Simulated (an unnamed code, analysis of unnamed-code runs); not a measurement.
# The substitutional impurity Li_Zn in ZnS (F-43m) at charge 0, part 3 of 3

Aim: the structure, spin and electronic states of Li_Zn in ZnS (F-43m) with charge 0. The model is a cell of 64 host atoms with 1 Zn taken out and 1 Li put in.

unnamed code; plane-wave PAW DFT, PBE; relaxation and single points of a defect supercell.

So far: Set-up; Relaxing the atoms, PBE; Single point on the relaxed structure.

## 4. One more run at this charge

Level of this step: plane-wave PAW DFT, PBE; relaxation of a defect supercell at fixed charge, one choice changed (unnamed code).

The first relaxation is repeated from another random start, with a change in its input.

File q0_M1.try0/input.yaml:

```yaml
crystal:
  lattice:
    - [5.44352642, 0.0, 0.0]
    - [0.0, 0.0, -5.44352642]
    - [0.0, 5.44352642, 0.0]
  atoms:
    - { symbol: Zn, position: [0.0, 0.0, 0.0] }
    - { symbol: Zn, position: [0.0, 0.5, 0.5] }
    - { symbol: Zn, position: [0.5, 0.0, 0.5] }
    - { symbol: Zn, position: [0.5, 0.5, 0.0] }
    - { symbol: S, position: [0.25, 0.25, 0.75] }
    - { symbol: S, position: [0.25, 0.75, 0.25] }
    - { symbol: S, position: [0.75, 0.25, 0.25] }
    - { symbol: S, position: [0.75, 0.75, 0.75] }
  supercell: [2, 2, 2]
  defects: [{ substitution: { at: 56, symbol: Li } }]
basis:
  ecutwfc: 420
  xc_grid: 2
hamiltonian:
  xc: pbe
kpoints:
  mp_grid: { grid: [1, 1, 1] }
magnetization:
  spin_polarized: true
  initial_magnetization: 1
  spin_locking: { lock_magnetization: hard }
scf:
  occupations: { method: fermi_dirac, width: 0.01 }
  max_iter: 60
output:
  forces: true
  charged_corrections:
    epsilon: 5.95
    static_epsilon: 9.38
    defect_position: [0.5, 0.5, 0.5]
relax:
  f_tol: 0.01
  max_steps: 40
  random_displacement: { amplitude: 0.3, seed: 9707 }
```

On the command line:

```
dft run input.yaml --threads 8 --pin off --max-ram 14131MiB --backend cpu --events-out ev --progress --plain --runs-dir out
```

Numbers of over 12 decimals in the logs are rounded to 6 here.

Log:

```text
[...]
Crystal: 64 atoms, lattice volume = 1290.420 Å³
Basis set: ecut = 420 eV, 25269 PW (Γ), exchange–correlation on 150×150×150 points (8 copies of the dense FFT grid, shifted against one another)
Bands: 348, of which v1, the nominal top of the filled ones, is band 284 counted from 1 (283 counted from 0)
Symmetry: 1 space group operations
k-points: 1
[...]
Starting moments: Σ|m| = 1 μB on 64 of 64 sites
[...]
SCF iter   1: F=—  HF=-131989.230158 eV  |F-HF|=—  |Δ(HF+E_count)|=         —  Δρ=2.05e-2 (↑1.98e-2 ↓2.05e-2)  dr2=1.90e1  dr2_m=2.38e-2  M=1.000 μB ∫|m|=1.023 μB  β_m=0.30  ethr=3.10e-3  ⟨swp⟩=6.0  Hψ=2986  notcnv=0  defer=52
[...]
spin=Collinear: Resta preconditioning applied to the charge; magnetization (m = ρ↑ − ρ↓) channel mixes plain (no charge-response kernel on spin).
SCF iter   2: F=—  HF=-131986.065459 eV  |F-HF|=—  |Δ(HF+E_count)|=    3.16e0  Δρ=1.30e-2 (↑1.27e-2 ↓1.30e-2)  dr2=8.52e0  dr2_m=1.11e-2  M=1.000 μB ∫|m|=1.038 μB  β_m=0.55  ethr=3.10e-3  ⟨swp⟩=1.0  Hψ=802  notcnv=0  defer=68
[...]
SCF iter  11: F=-131984.036334 eV  HF=-131984.036333 eV  |F-HF|=6.92e-7  |Δ(HF+E_count)|=   3.36e-6  Δρ=6.36e-6 (↑6.12e-6 ↓6.36e-6)  dr2=1.73e-6  dr2_m=7.17e-9  M=1.000 μB ∫|m|=1.111 μB  ethr=4.41e-10  ⟨swp⟩=3.0  Hψ=1837  notcnv=0
SCF 1 converged in 11 iterations: F = -131984.036334 eV  dr2 = 1.73e-6
[...]
relax step   1: F+E_penalty+E_count = -131984.03633391 eV  Δ(F+E_penalty+E_count) = +0.000e0 eV  max|allowed force component| = 7.177e0 eV/Å  Δτ_max = 0.0000 Å  (11 SCF iters, dr2 threshold 2.50e-6 eV, accepted)
[...]
relax step   2: F+E_penalty+E_count = -132002.66891060 eV  Δ(F+E_penalty+E_count) = -1.863e1 eV  max|allowed force component| = 2.963e0 eV/Å  Δτ_max = 0.1947 Å  (9 SCF iters, dr2 threshold 1.00e-4 eV, accepted)
[...]
relax step   5: F+E_penalty+E_count = -132011.28482925 eV  Δ(F+E_penalty+E_count) = -2.376e-5 eV  max|allowed force component| = 4.390e-2 eV/Å  Δτ_max = 0.0000 Å  (5 SCF iters, accepted)
[...]
relax step   7: F+E_penalty+E_count = -132011.28891563 eV  Δ(F+E_penalty+E_count) = -1.787e-8 eV  max|allowed force component| = 3.333e-3 eV/Å  Δτ_max = 0.0000 Å  (2 SCF iters, accepted)
NSCF: frozen V_eff on 1 k-points
[...]
SCF converged after 2 iterations
Magnetization: 1.0000 μB (284.0000 up, 283.0000 down)
Absolute magnetization: 1.0798 μB (∫|ρ↑−ρ↓|, with the PAW one-centre terms)
[...]
Per-site moments (μB) at R_I (Å): [(0.00327246, 0.972078), (0.0034733, 0.970723), (0.00347069, 0.970557), [... 61 left out ...]
Free energy (F): -132011.288916 eV
[...]
Internal energy: -132011.269821 eV  (E = F + TS)
E sigma→0 (E₀):  -132011.279368 eV
Entropy (-TS):   -0.019094 eV (-0.298 meV/atom)
Fermi energy:    5.431613 (↑ 6.441199, ↓ 5.431613) eV
[...]
--- Forces (eV/Å), atoms counted from 1 ---
  atom   1  Zn    -0.00121185    -0.00135755    -0.00062128
  atom   2  Zn    -0.00212894    -0.00048624    -0.00015598
  [... 5 atoms left out ...]
  atom   8  S      0.00169561     0.00182968    -0.00052496
  [... 3 atoms left out ...]
  atom  12  Zn    -0.00153295    -0.00143114     0.00124346
  [... 6 atoms left out ...]
  atom  19  Zn    -0.00098373    -0.00187109     0.00007555
  [... 11 atoms left out ...]
  atom  31  S      0.00099580     0.00021009     0.00333337
  [... 2 atoms left out ...]
  atom  34  Zn     0.00018662    -0.00183367     0.00098207
  [... 7 atoms left out ...]
  atom  42  Zn    -0.00100184     0.00032217     0.00222154
  [... 1 atom left out ...]
  atom  44  Zn     0.00001069     0.00034693     0.00033164
  [... 1 atom left out ...]
  atom  46  S     -0.00236396    -0.00088195     0.00006988
  [... 6 atoms left out ...]
  atom  53  S     -0.00149602     0.00115204     0.00249356
  [... 3 atoms left out ...]
  atom  57  Li     0.00069081     0.00107096    -0.00105695
[...]
max |Σ_I F_I| component: 7.53e-6 eV/Å
--- Band table (eV) ---
[...]
--- Relaxed structure (7 steps of the walk, 7 accepted, 0 SCFs on fresh bases) ---
  F+E_penalty+E_count = -132011.28891563 eV   max|allowed force component| = 3.333e-3 eV/Å
  atoms:
    - { symbol: Zn, position: [0.002305, 0.000704, -4.286606598491468e-5] }
    - { symbol: Zn, position: [0.002243, 0.251065, 0.250279] }
[...]
- { symbol: S, position: [0.375634, 0.374122, 0.373276] }
[...]
- { symbol: Zn, position: [0.253729, 0.252148, 0.497424] }
[...]
- { symbol: Zn, position: [0.253662, 0.498188, 0.251337] }
[...]
- { symbol: S, position: [0.375674, 0.627417, 0.626487] }
[...]
- { symbol: Zn, position: [0.499714, 0.252162, 0.251315] }
    [... 7 atoms left out ...]
    - { symbol: Zn, position: [0.505008, 0.252207, 0.748563] }
    [... 1 atom left out ...]
    - { symbol: Zn, position: [0.750980, 0.252136, 0.502494] }
    [... 1 atom left out ...]
    - { symbol: S, position: [0.628975, 0.374168, 0.626487] }
    [... 6 atoms left out ...]
    - { symbol: S, position: [0.628974, 0.627405, 0.373252] }
    [... 3 atoms left out ...]
    - { symbol: Li, position: [0.502293, 0.500733, 0.499838] }
    [... 7 atoms left out ...]
```

The job ended after 85 s (8 threads of Arm Neoverse V1, shared host; peak memory 2.5 GiB).

The change under test: another random start. Keys that steer the run, such as step limits, occupations and the start, can differ too, as the input shows.

Step by step:

| step | energy less that of the first step (eV) | largest force component (eV/Å) |
| --- | --- | --- |
| 1 | 0.0000 | 7.1773 |
| 2 | -18.6326 | 2.9633 |
| 3 | -25.8674 | 1.0117 |
| 4 | -27.2485 | 0.0441 |
| 5 | -27.2485 | 0.0439 |
| 6 | -27.2526 | 0.0033 |
| 7 | -27.2526 | 0.0033 |

The atoms that moved most (Å, from the sites as typed, ahead of the random displacement, the mean shift of all atoms taken out):

| atom | dx | dy | dz | length |
| --- | --- | --- | --- | --- |
| Zn42 | 0.029 | -0.015 | -0.016 | 0.036 |
| Zn58 | -0.028 | -0.015 | 0.015 | 0.036 |
| Zn34 | -0.028 | 0.015 | -0.015 | 0.036 |
| Zn27 | 0.016 | -0.015 | -0.028 | 0.036 |
| Zn59 | -0.015 | -0.015 | 0.028 | 0.036 |
| Zn50 | 0.029 | 0.015 | 0.014 | 0.035 |
| Zn60 | -0.015 | -0.028 | 0.015 | 0.035 |
| Zn19 | 0.015 | 0.015 | 0.028 | 0.035 |

With the change (another random start) the relaxation ends 0.000 eV above the first, level with it.

## 5. Results

| Property | Result |
| --- | --- |
| charge | 0 |
| total moment | 1.00 μB, locked in the input |
| energy gained in the first finished relaxation of this state as set up | 0.70 eV, from the randomly displaced start |
| largest displacement from the ideal sites | 0.04 Å |
| neighbours of Li57 | S 2.39, S 2.39, S 2.39, S 2.39, Zn 3.83, Zn 3.83, Zn 3.83, Zn 3.83, Zn 3.83, Zn 3.83, Zn 3.83, Zn 3.83, Zn 3.83, Zn 3.83 Å |
| move of Li57 off its site | 0.00 Å |
| states at the filling edge | filled in part |

**Reading.** At charge 0 the cell relaxes by 0.70 eV from its start (a figure that depends in part on that start) in its first finished relaxation; after the last one (PBE) atoms stand up to 0.04 Å from the ideal sites. place-levels (PBE) holds charge 0 at 1 μB, and puts (0/−1) at 0.07 eV above the valence top, with a gap of 2.02 eV. The energy fell by 0.697 eV from the randomly displaced start; against the sites as typed, Zn58 ends farthest off, by 0.04 Å, once the mean shift is taken out. Under PBE at a 2×2×2 shifted mesh, some levels at the filling edge are filled in part, under a smearing of 0.01 eV. Under PBE the spin or a carrier reads as spread out; as far as it is, those hyperfine couplings shrink as the cell grows and aren't those of a centre alone. With the change (another random start) the relaxation ends 0.000 eV above the first, level with it. What this leaves open: PBE makes the gap too small and tends to spread out bound carriers.

[Logs are printed without paths, hosts, clocks, repeated set-up lines and the standing remarks that a program may print on its own settings, such as how far it seeks lower states.]

[Hosts, paths, dates, database ids (printed as entryN), source tags and the programs' standing remarks are cut or masked in the printed files.]

[A defect's name tells the site on which it was built; relaxed atoms can leave that site.]

[For some hosts the program warned that the k-mesh of the response run may be too coarse for force constants and the static dielectric constant; such warnings are not shown here.]
